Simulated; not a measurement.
**The antisite Sb_Li (site 1) in Li5SbO5 (C2/m) at charge +4**

Aim: the structure, spin and electronic states of Sb_Li (site 1) in Li5SbO5 (C2/m) with charge +4. The model is a cell of 88 host atoms with 1 Li taken out and 1 Sb put in.

Calculated with an electronic-structure code; plane-wave PAW DFT, PBEsol; relaxation and single points of a defect supercell at fixed charge in a uniform background.

## 1. The starting structure

The cell holds 88 atoms: 39 Li, 9 Sb and 40 O. Cell: a = 10.478 Å, b = 10.478 Å, c = 11.601 Å, α = 107.4°, β = 107.4°, γ = 45.2°. It derives from Li5SbO5 (space group C2/m). Nearest the centre at fractional (0.656, 0.656, 0.570): Sb81 at 0.00 Å, O73 at 2.00 Å, O66 at 2.05 Å, O44 at 2.05 Å, O87 at 2.07 Å, O85 at 2.22 Å, Li47 at 2.62 Å, Li25 at 2.62 Å. The cell carries charge +4.

Known beforehand: the electronic dielectric constant, (3.28, 3.42, 3.24), and the static one, principal values (10.17, 11.71, 14.19), from a response run on this crystal (DFPT, PBEsol) at that run's own cell.

The cell's shortest repeat is 8.1 Å.

The total moment is held at 2 μB.

## 2. Geometry, PBEsol

Each atom starts 0.05 Å or so off its site in a random direction: a symmetric start keeps its symmetry, and would miss off-centre moves and Jahn–Teller distortions. Forces are taken at one point at (¼, ¼, ¼). The cell holds 4 electrons fewer than the neutral one, with a uniform background that keeps it neutral on the whole. The moment is locked at 2 μB to get this spin state; other moments, where tried, are runs of their own.

qp4_M2.relax/input.yaml

```yaml
crystal:
  lattice:
    - [9.67252098, -4.02857631, -0.00426999]
    - [9.67252098, 4.02857631, -0.00426999]
    - [-3.76185093, 0.0, 10.97365032]
  atoms:
    - { symbol: Li, position: [0.14416166, 0.14416166, 0.32854629] }
    - { symbol: Li, position: [0.0, 0.0, 0.25] }
    - { symbol: Li, position: [0.34427385, 0.34427385, 0.43001391] }
    - { symbol: Li, position: [0.15572615, 0.15572615, 0.06998609] }
    - { symbol: Li, position: [0.35583834, 0.35583834, 0.17145371] }
    - { symbol: Sb, position: [0.0, 0.0, 0.0] }
    - { symbol: O, position: [0.07251339, 0.07251339, 0.41288109] }
    - { symbol: O, position: [0.25, 0.25, 0.0] }
    - { symbol: O, position: [0.42104472, 0.42104472, 0.34073076] }
    - { symbol: O, position: [0.07895528, 0.07895528, 0.15926924] }
    - { symbol: O, position: [0.42748661, 0.42748661, 0.08711891] }
    - { symbol: Li, position: [0.14416166, 0.14416166, 0.82854629] }
    - { symbol: Li, position: [0.0, 0.0, 0.75] }
    - { symbol: Li, position: [0.34427385, 0.34427385, 0.93001391] }
    - { symbol: Li, position: [0.15572615, 0.15572615, 0.56998609] }
    - { symbol: Li, position: [0.35583834, 0.35583834, 0.67145371] }
    - { symbol: Sb, position: [0.0, 0.0, 0.5] }
    - { symbol: O, position: [0.07251339, 0.07251339, 0.91288109] }
    - { symbol: O, position: [0.25, 0.25, 0.5] }
    - { symbol: O, position: [0.42104472, 0.42104472, 0.84073076] }
    - { symbol: O, position: [0.07895528, 0.07895528, 0.65926924] }
    - { symbol: O, position: [0.42748661, 0.42748661, 0.58711891] }
    - { symbol: Li, position: [0.14416166, 0.64416166, 0.32854629] }
    - { symbol: Li, position: [0.0, 0.5, 0.25] }
    - { symbol: Li, position: [0.34427385, 0.84427385, 0.43001391] }
    - { symbol: Li, position: [0.15572615, 0.65572615, 0.06998609] }
    - { symbol: Li, position: [0.35583834, 0.85583834, 0.17145371] }
    - { symbol: Sb, position: [0.0, 0.5, 0.0] }
    - { symbol: O, position: [0.07251339, 0.57251339, 0.41288109] }
    - { symbol: O, position: [0.25, 0.75, 0.0] }
    - { symbol: O, position: [0.42104472, 0.92104472, 0.34073076] }
    - { symbol: O, position: [0.07895528, 0.57895528, 0.15926924] }
    - { symbol: O, position: [0.42748661, 0.92748661, 0.08711891] }
    - { symbol: Li, position: [0.14416166, 0.64416166, 0.82854629] }
    - { symbol: Li, position: [0.0, 0.5, 0.75] }
    - { symbol: Li, position: [0.34427385, 0.84427385, 0.93001391] }
    - { symbol: Li, position: [0.15572615, 0.65572615, 0.56998609] }
    - { symbol: Li, position: [0.35583834, 0.85583834, 0.67145371] }
    - { symbol: Sb, position: [0.0, 0.5, 0.5] }
    - { symbol: O, position: [0.07251339, 0.57251339, 0.91288109] }
    - { symbol: O, position: [0.25, 0.75, 0.5] }
    - { symbol: O, position: [0.42104472, 0.92104472, 0.84073076] }
    - { symbol: O, position: [0.07895528, 0.57895528, 0.65926924] }
    - { symbol: O, position: [0.42748661, 0.92748661, 0.58711891] }
    - { symbol: Li, position: [0.64416166, 0.14416166, 0.32854629] }
    - { symbol: Li, position: [0.5, 0.0, 0.25] }
    - { symbol: Li, position: [0.84427385, 0.34427385, 0.43001391] }
    - { symbol: Li, position: [0.65572615, 0.15572615, 0.06998609] }
    - { symbol: Li, position: [0.85583834, 0.35583834, 0.17145371] }
    - { symbol: Sb, position: [0.5, 0.0, 0.0] }
    - { symbol: O, position: [0.57251339, 0.07251339, 0.41288109] }
    - { symbol: O, position: [0.75, 0.25, 0.0] }
    - { symbol: O, position: [0.92104472, 0.42104472, 0.34073076] }
    - { symbol: O, position: [0.57895528, 0.07895528, 0.15926924] }
    - { symbol: O, position: [0.92748661, 0.42748661, 0.08711891] }
    - { symbol: Li, position: [0.64416166, 0.14416166, 0.82854629] }
    - { symbol: Li, position: [0.5, 0.0, 0.75] }
    - { symbol: Li, position: [0.84427385, 0.34427385, 0.93001391] }
    - { symbol: Li, position: [0.65572615, 0.15572615, 0.56998609] }
    - { symbol: Li, position: [0.85583834, 0.35583834, 0.67145371] }
    - { symbol: Sb, position: [0.5, 0.0, 0.5] }
    - { symbol: O, position: [0.57251339, 0.07251339, 0.91288109] }
    - { symbol: O, position: [0.75, 0.25, 0.5] }
    - { symbol: O, position: [0.92104472, 0.42104472, 0.84073076] }
    - { symbol: O, position: [0.57895528, 0.07895528, 0.65926924] }
    - { symbol: O, position: [0.92748661, 0.42748661, 0.58711891] }
    - { symbol: Li, position: [0.64416166, 0.64416166, 0.32854629] }
    - { symbol: Li, position: [0.5, 0.5, 0.25] }
    - { symbol: Li, position: [0.84427385, 0.84427385, 0.43001391] }
    - { symbol: Li, position: [0.65572615, 0.65572615, 0.06998609] }
    - { symbol: Li, position: [0.85583834, 0.85583834, 0.17145371] }
    - { symbol: Sb, position: [0.5, 0.5, 0.0] }
    - { symbol: O, position: [0.57251339, 0.57251339, 0.41288109] }
    - { symbol: O, position: [0.75, 0.75, 0.0] }
    - { symbol: O, position: [0.92104472, 0.92104472, 0.34073076] }
    - { symbol: O, position: [0.57895528, 0.57895528, 0.15926924] }
    - { symbol: O, position: [0.92748661, 0.92748661, 0.08711891] }
    - { symbol: Li, position: [0.64416166, 0.64416166, 0.82854629] }
    - { symbol: Li, position: [0.5, 0.5, 0.75] }
    - { symbol: Li, position: [0.84427385, 0.84427385, 0.93001391] }
    - { symbol: Sb, position: [0.65572615, 0.65572615, 0.56998609] }
    - { symbol: Li, position: [0.85583834, 0.85583834, 0.67145371] }
    - { symbol: Sb, position: [0.5, 0.5, 0.5] }
    - { symbol: O, position: [0.57251339, 0.57251339, 0.91288109] }
    - { symbol: O, position: [0.75, 0.75, 0.5] }
    - { symbol: O, position: [0.92104472, 0.92104472, 0.84073076] }
    - { symbol: O, position: [0.57895528, 0.57895528, 0.65926924] }
    - { symbol: O, position: [0.92748661, 0.92748661, 0.58711891] }
  host:
    repeats: [2, 2, 2]
    atoms:
      - { symbol: Li, position: [0.28832333, 0.28832333, 0.65709259] }
      - { symbol: Li, position: [0.0, 0.0, 0.5] }
      # ... 9 more atoms of the perfect host
total_charge: 4
basis:
  ecutwfc: 420
  xc_grid: 2
hamiltonian:
  xc: pbesol
kpoints:
  mp_grid: { grid: [1, 1, 1], shift: [0.25, 0.25, 0.25] }
magnetization:
  spin_polarized: true
  initial_magnetization: 2
  spin_locking: { lock_magnetization: hard }
scf:
  occupations: { method: fixed }
  max_iter: 80
output:
  forces: true
  charged_corrections:
    epsilon: [3.28, 3.42, 3.24]
    static_epsilon: [[14.06, 0.0, 0.71], [0.0, 11.71, 0.0], [0.71, 0.0, 10.3]]
    defect_position: [0.655726, 0.655726, 0.569986]
relax:
  f_tol: 0.02
  max_steps: 80
  random_displacement: { amplitude: 0.05, seed: 3041 }
checkpoint:
  write: "../qp4_M2.relax.run"
  compress: false
  write_wavefunctions: true
  write_every: 100000
```

On the command line:

```console
$ dft run input.yaml --threads 4 --pin off --max-ram 7536MiB --backend cpu --events-out ev --progress --plain --runs-dir out
```

Numbers of over 12 decimals in the logs are rounded to 6 here.

What it wrote:

```text
[... repeated set-up lines and file paths are left out, and long positions are rounded to six places ...]
Engine: dft, aarch64-unknown-linux-gnu
Pseudopotentials: kind: paw
Pseudopotential: Li, paw, valence charge 3, recommended cutoff 420 eV (normal), Li.paw
Pseudopotential: Sb, paw, valence charge 15, recommended cutoff 420 eV (normal), Sb.paw
Pseudopotential: O, paw, valence charge 6, recommended cutoff 420 eV (normal), O.paw
Functional definition: PBEsol
  exchange = pbesol_x
  correlation = pbesol_c
Crystal: 88 atoms, lattice volume = 855.080 Å³
Basis set: ecut = 420 eV, 16739 PW (Γ), exchange–correlation on 144×144×160 points (8 copies of the dense FFT grid, shifted against one another)
Bands: 333, of which v1, the nominal top of the filled ones, is band 244 counted from 1 (243 counted from 0)
Symmetry: 1 space group operations
k-points: 1
Non-local potential: Li, projectors of the file, l = 0: 3, l = 1: 2, l = 2: 1
Non-local potential: Sb, projectors of the file, l = 0: 2, l = 1: 2, l = 2: 2, l = 3: 2
Non-local potential: O, projectors of the file, l = 0: 2, l = 1: 2, l = 2: 1
PAW form: soft (Blöchl's): semilocal exchange-correlation on the pseudo side does not see the compensation charge
PAW frozen core: Sb, regenerated for the run's functional, and the local potential with it (the file was generated under x = pbe(κ = 0.804, μ = 0.219515), c = pbe(β = 0.066725))
PAW frozen core: O, regenerated for the run's functional, and the local potential with it (the file was generated under x = pbe(κ = 0.804, μ = 0.219515), c = pbe(β = 0.066725))
PAW one-centre angular grid: Li, 110 points (default); XC on 64 Gauss nodes
PAW one-centre angular grid: Sb, 590 points (default); XC on 64 Gauss nodes
PAW one-centre angular grid: O, 110 points (default); XC on 64 Gauss nodes
Initial density: superposition of atomic densities (chi_scale 0.1, normalization cell, long waves kept (reshape's long-wave potential 0.19 eV rms))
Starting moments: Σ|m| = 2 μB on 88 of 88 sites
Initial wavefunctions: pseudopotential atomic-orbital guess
Functional: x = pbesol(κ = 0.804, μ = 0.123457), c = pbesol(β = 0.046)
SCF iter   1: F=—  HF=-88130.022326 eV  |F-HF|=—  |Δ(HF+E_count)|=         —  Δρ=4.89e-2 (↑4.34e-2 ↓4.89e-2)  dr2=7.39e1  dr2_m=7.17e-1  M=2.000 μB ∫|m|=2.065 μB  β_m=0.30  ethr=3.10e-3  ⟨swp⟩=4.0  Hψ=2112  notcnv=0  defer=168
preconditioner: auto → Resta (q_TF=auto, 2.485 Å⁻¹)  ε∞=3.1  [insulator: Δε(μ)=0.084 eV  Ē_g=15.620 eV  n_scr=214 (ndim 8)  ℏωp=22.7 eV  f_vac=0.000  ε∞_Penn≈3.1]
spin=Collinear: Resta preconditioning applied to the charge; magnetization (m = ρ↑ − ρ↓) channel mixes plain (no charge-response kernel on spin).
SCF iter   2: F=—  HF=-88116.276202 eV  |F-HF|=—  |Δ(HF+E_count)|=    1.37e1  Δρ=3.22e-2 (↑2.77e-2 ↓3.22e-2)  dr2=2.81e1  dr2_m=4.03e-1  M=2.000 μB ∫|m|=2.106 μB  β_m=0.44  ethr=3.10e-3  ⟨swp⟩=2.0  Hψ=854  notcnv=0  defer=172
SCF iter   3: F=—  HF=-88111.482911 eV  |F-HF|=—  |Δ(HF+E_count)|=    4.79e0  Δρ=3.61e-2 (↑1.58e-2 ↓3.61e-2)  dr2=2.87e1  dr2_m=1.38e0  M=2.000 μB ∫|m|=2.254 μB  β_m=0.40  ethr=3.10e-3  ⟨swp⟩=2.5  Hψ=1108  notcnv=0  defer=169
SCF iter   4: F=—  HF=-88108.685405 eV  |F-HF|=—  |Δ(HF+E_count)|=    2.80e0  Δρ=1.45e-2 (↑7.64e-3 ↓1.45e-2)  dr2=4.42e0  dr2_m=2.15e-1  M=2.000 μB ∫|m|=2.188 μB  β_m=0.43  ethr=3.10e-3  ⟨swp⟩=2.0  Hψ=991  notcnv=0  defer=174
SCF iter   5: F=—  HF=-88108.271662 eV  |F-HF|=—  |Δ(HF+E_count)|=   4.14e-1  Δρ=1.10e-2 (↑5.02e-3 ↓1.10e-2)  dr2=2.69e0  dr2_m=1.47e-1  M=2.000 μB ∫|m|=2.206 μB  β_m=0.40  ethr=9.05e-4  ⟨swp⟩=2.0  Hψ=881  notcnv=0  defer=174
SCF iter   6: F=—  HF=-88108.023982 eV  |F-HF|=—  |Δ(HF+E_count)|=   2.48e-1  Δρ=8.17e-3 (↑2.23e-3 ↓8.17e-3)  dr2=9.11e-1  dr2_m=1.26e-1  M=2.000 μB ∫|m|=2.224 μB  β_m=0.47  ethr=5.50e-4  ⟨swp⟩=2.0  Hψ=749  notcnv=0  defer=174
SCF iter   7: F=—  HF=-88108.110855 eV  |F-HF|=—  |Δ(HF+E_count)|=   8.69e-2  Δρ=1.03e-2 (↑1.92e-3 ↓1.03e-2)  dr2=1.56e0  dr2_m=1.80e-1  M=2.000 μB ∫|m|=2.222 μB  β_m=0.38  ethr=1.87e-4  ⟨swp⟩=2.0  Hψ=682  notcnv=0  defer=174
SCF iter   8: F=—  HF=-88108.052257 eV  |F-HF|=—  |Δ(HF+E_count)|=   5.86e-2  Δρ=7.36e-3 (↑1.57e-3 ↓7.36e-3)  dr2=8.11e-1  dr2_m=9.63e-2  M=2.000 μB ∫|m|=2.229 μB  β_m=0.36  ethr=1.87e-4  ⟨swp⟩=2.0  Hψ=523  notcnv=0  defer=173
SCF iter   9: F=—  HF=-88108.044904 eV  |F-HF|=—  |Δ(HF+E_count)|=   7.35e-3  Δρ=6.38e-3 (↑7.73e-4 ↓6.38e-3)  dr2=7.39e-1  dr2_m=7.82e-2  M=2.000 μB ∫|m|=2.207 μB  β_m=0.40  ethr=1.66e-4  ⟨swp⟩=2.0  Hψ=507  notcnv=0  defer=171
SCF iter  10: F=—  HF=-88108.058665 eV  |F-HF|=—  |Δ(HF+E_count)|=   1.38e-2  Δρ=7.36e-3 (↑8.45e-4 ↓7.36e-3)  dr2=6.42e-1  dr2_m=9.93e-2  M=2.000 μB ∫|m|=2.241 μB  β_m=0.29  ethr=1.52e-4  ⟨swp⟩=1.5  Hψ=683  notcnv=0  defer=164
SCF iter  11: F=—  HF=-88108.048671 eV  |F-HF|=—  |Δ(HF+E_count)|=   9.99e-3  Δρ=3.82e-3 (↑5.39e-4 ↓3.82e-3)  dr2=1.70e-1  dr2_m=2.67e-2  M=2.000 μB ∫|m|=2.216 μB  β_m=0.44  ethr=1.32e-4  ⟨swp⟩=1.0  Hψ=504  notcnv=0  defer=162
SCF iter  12: F=—  HF=-88108.051001 eV  |F-HF|=—  |Δ(HF+E_count)|=   2.33e-3  Δρ=6.00e-3 (↑4.43e-4 ↓6.00e-3)  dr2=4.53e-1  dr2_m=6.83e-2  M=2.000 μB ∫|m|=2.227 μB  β_m=0.35  ethr=3.48e-5  ⟨swp⟩=2.0  Hψ=721  notcnv=0  defer=171  recentre
[...]
relax step   5: F+E_penalty+E_count = -88112.76368820 eV  Δ(F+E_penalty+E_count) = -6.614e-2 eV  max|allowed force component| = 2.178e-1 eV/Å  Δτ_max = 0.1570 Å  (23 SCF iters, dr2 threshold 8.57e-5 eV, accepted)
relax step   6: F+E_penalty+E_count = -88112.77695977 eV  Δ(F+E_penalty+E_count) = -1.327e-2 eV  max|allowed force component| = 1.450e-1 eV/Å  Δτ_max = 0.0330 Å  (23 SCF iters, dr2 threshold 5.06e-6 eV, accepted)
relax step   7: F+E_penalty+E_count = -88112.75662977 eV  Δ(F+E_penalty+E_count) = +2.033e-2 eV  max|allowed force component| = 1.525e-1 eV/Å  Δτ_max = 0.1470 Å  (24 SCF iters, dr2 threshold 2.25e-6 eV, rejected (line search))
relax step   8: F+E_penalty+E_count = -88112.77374464 eV  Δ(F+E_penalty+E_count) = +3.215e-3 eV  max|allowed force component| = 1.340e-1 eV/Å  Δτ_max = 0.0413 Å  (37 SCF iters, rejected (line search))
[...]
relax step   9: F+E_penalty+E_count = -88112.77996499 eV  Δ(F+E_penalty+E_count) = -3.005e-3 eV  max|allowed force component| = 1.953e-2 eV/Å  Δτ_max = 0.0207 Å  (23 SCF iters, accepted)
NSCF: frozen V_eff on 1 k-points
the band table was solved once a step of the walk had ended and its energy, with any forces and stress, was formed, with the checks that follow a solve (3095 applications of the Hamiltonian). They found nothing against the state; [...]
SCF converged after 23 iterations
Stability checked in part: among states of this total moment the steps that led to this state did not find it unstable. No probe was made; neither looks for a lower state of another moment (fixed_total_moment; see scf.lower_state_search)
Magnetization: 2.0000 μB (245.0000 up, 243.0000 down)
Absolute magnetization: 2.1973 μB (∫|ρ↑−ρ↓|, with the PAW one-centre terms)
Spin contamination: 0.0027 ħ² per cell (⟨S²⟩ above its minimum at these occupations)
Per-site moments (μB) at R_I (Å): [(-0.000159877, 0.779919), (7.156947210645402e-5, 0.801728), (0.000278626, 0.836447), [... 85 left out ...]
Free energy (F): -88112.779965 eV
Harris-Foulkes:  -88112.779965 eV  (|F-HF|=1.18e-9)
Internal energy: -88112.779965 eV  (E = F + TS)
E sigma→0 (E₀):  -88112.779965 eV
Fermi energy:    5.592642 (↑ 5.784901, ↓ 5.395857) eV
--- Per-component energies (eV) ---
  E_band       = -5102.576886
  E_kinetic    = 9770.792243
  E_local      = -37699.398878  (includes V_loc(G=0)·N_el)
  E_nonlocal   = 3997.696795
  E_hartree    = 15227.988180
  E_xc         = -4572.785818
  E_vxc        = -5160.100958  (∫ρ·V_xc dr)
  E_paw        = -47437.063596  (= ΣΔE_a)
  E_vpaw       = -6467.640326  (= ΣTr[D̂ρ^β])
  E_aug_tail   = 0.097862  (compensation charges beyond the density's cutoff)
  E_ewald      = -27404.504982
  E_core_change = 4.398229  (= ΣΔE_core)
  E_smearing   = -0.000000  (= −TS)
  E_closure    = 0.000000  (closes the sum)
  E_deformation_potential = 67.246691  (in the stress; not in F)
  Σ components = -88112.779965   (vs F -88112.779965, Δ=0.00e0)
--- Forces (eV/Å), atoms counted from 1 ---
  atom   1  Li    -0.00288767    -0.00042874    -0.00090197
  atom   2  Li    -0.00057938    -0.00090156    -0.00005954
  [... 22 atoms left out ...]
  atom  25  Li    -0.00197774    -0.00181945    -0.00009724
  [... 12 atoms left out ...]
  atom  38  Li    -0.00186090    -0.00020157     0.00152824
  [... 5 atoms left out ...]
  atom  44  O     -0.00695839     0.00544536     0.00719272
  [... 2 atoms left out ...]
  atom  47  Li    -0.00219424     0.00167469    -0.00236805
  [... 12 atoms left out ...]
  atom  60  Li    -0.00105892     0.00139672     0.00083273
  [... 5 atoms left out ...]
  atom  66  O     -0.00490600    -0.00222667     0.00733952
  [... 6 atoms left out ...]
  atom  73  O      0.00583294     0.00241904    -0.00291651
  [... 7 atoms left out ...]
  atom  81  Sb    -0.01952595     0.00109149     0.00732817
  [... 3 atoms left out ...]
  atom  85  O     -0.00679879    -0.00218394     0.00225702
  [... 1 atom left out ...]
  atom  87  O      0.00476200    -0.00464252     0.00477398
  [... 1 atom left out ...]
  max |Σ_I F_I| component: 4.96e-6 eV/Å
--- Charged-cell corrections in eV (Makov–Payne, q = +4.000 e, ε = [[14.060, 0.000, 0.710], [0.000, 11.710, 0.000], [0.710, 0.000, 10.300]]) ---
  F (periodic)     = -88112.779965  (uncorrected; the corrections below are reported, never added to it)
  E_corr1          = +2.786004  (monopole, q²α_M/2ε̄L, of the cell on which ε is isotropic)
  F Makov-Payne    = -88109.993961  (F + E_corr1; no measured alignment; for a localised charge, not one spread in a band: unchecked)
  no potential alignment in this run, which stands beside a crystal: run the host's input off dft write-host-input, and read the two finished runs by dft place-levels (neither reads a slab, a wire or a sheet, whose cell leaves a vacuum)
--- Band table (eV) ---
  k-point 0 ↑: bands = ["-37.1472", "-37.0978", "-36.9907", "-36.9670", [... 325 left out ...] "17.5765", "17.6361", "17.6956", "17.7451"]
  k-point 0 ↓: bands = ["-37.1467", "-37.0978", "-36.9877", "-36.9665", [... 325 left out ...] "17.5985", "17.6583", "17.7212", "17.7663"]
--- Relaxed structure (9 steps of the walk, 7 accepted, 0 SCFs on fresh bases) ---
  F+E_penalty+E_count = -88112.77996499 eV   max|allowed force component| = 1.953e-2 eV/Å
  atoms:
    - { symbol: Li, position: [0.140966, 0.141401, 0.322070] }
    - { symbol: Li, position: [-0.000379, -0.003024, 0.248189] }
    [... 22 atoms left out ...]
    - { symbol: Li, position: [0.331141, 0.854547, 0.423605] }
    [... 12 atoms left out ...]
    - { symbol: Li, position: [0.327344, 0.868069, 0.680180] }
    [... 5 atoms left out ...]
    - { symbol: O, position: [0.424981, 0.925623, 0.585624] }
    [... 2 atoms left out ...]
    - { symbol: Li, position: [0.853802, 0.329708, 0.422778] }
    [... 12 atoms left out ...]
    - { symbol: Li, position: [0.867648, 0.331270, 0.681899] }
    [... 5 atoms left out ...]
    - { symbol: O, position: [0.924765, 0.425527, 0.585123] }
    [... 6 atoms left out ...]
    - { symbol: O, position: [0.583960, 0.587258, 0.437866] }
    [... 7 atoms left out ...]
    - { symbol: Sb, position: [0.666729, 0.667210, 0.601233] }
    [... 3 atoms left out ...]
    - { symbol: O, position: [0.738945, 0.739360, 0.497517] }
    [... 1 atom left out ...]
    - { symbol: O, position: [0.584403, 0.575608, 0.663607] }
    [... 1 atom left out ...]
```

The job ended after 10 min (4 threads of Arm Neoverse V1, shared host; peak memory 3.3 GiB; 40 min of CPU time).

Step by step:

```
step  energy less that of the first step (eV)  largest force component (eV/Å)
   1                                   0.0000                          8.1488
   2                                  -3.7208                          0.9396
   3                                  -4.4456                          1.5174
   4                                  -4.6483                          0.6664
   5                                  -4.7144                          0.2178
   6                                  -4.7277                          0.1450
   7                                  -4.7073                          0.1525
   8                                  -4.7245                          0.1340
   9                                  -4.7307                          0.0195
```

Relaxation steps 7, 8 were tried and not accepted.

The atoms that moved most (Å, from the sites as typed, ahead of the random displacement, the mean shift of all atoms taken out):

| atom | dx | dy | dz | length |
| --- | --- | --- | --- | --- |
| Sb81 | 0.097 | 0.001 | 0.342 | 0.355 |
| O73 | 0.157 | 0.013 | 0.273 | 0.315 |
| Li38 | -0.193 | 0.164 | 0.095 | 0.270 |
| O19 | -0.125 | 0.000 | 0.224 | 0.257 |
| Li60 | -0.165 | -0.147 | 0.114 | 0.249 |
| O85 | -0.203 | 0.001 | -0.028 | 0.205 |
| Li78 | 0.015 | -0.003 | 0.174 | 0.175 |
| Li3 | 0.124 | 0.003 | -0.114 | 0.169 |

The largest force component ends at 0.0195 eV/Å, within the tolerance of 0.02 eV/Å. The energy fell by 4.73 eV, counted from the randomly displaced start.

Neighbours of Sb81 at the end:

| atom | distance (Å) |
| --- | --- |
| O73 | 2.033 |
| O66 | 2.033 |
| O44 | 2.034 |
| O87 | 2.036 |
| O85 | 2.119 |
| Li60 | 2.838 |
| Li38 | 2.858 |
| Li57 | 2.911 |
| Li35 | 2.912 |
| Li78 | 2.960 |
| Li25 | 2.970 |

(Continued in part 2 of 2.)

[Logs are printed without paths, hosts, clocks, repeated set-up lines and the standing remarks that a program may print on its own settings, such as how far it seeks lower states.]

[Hosts, paths, dates, database ids (printed as entryN), source tags and the programs' standing remarks are cut or masked in the printed files.]

[A defect's name tells the site on which it was built; relaxed atoms can leave that site.]

[For some hosts the program warned that the k-mesh of the response run may be too coarse for force constants and the static dielectric constant; such warnings are not shown here.]
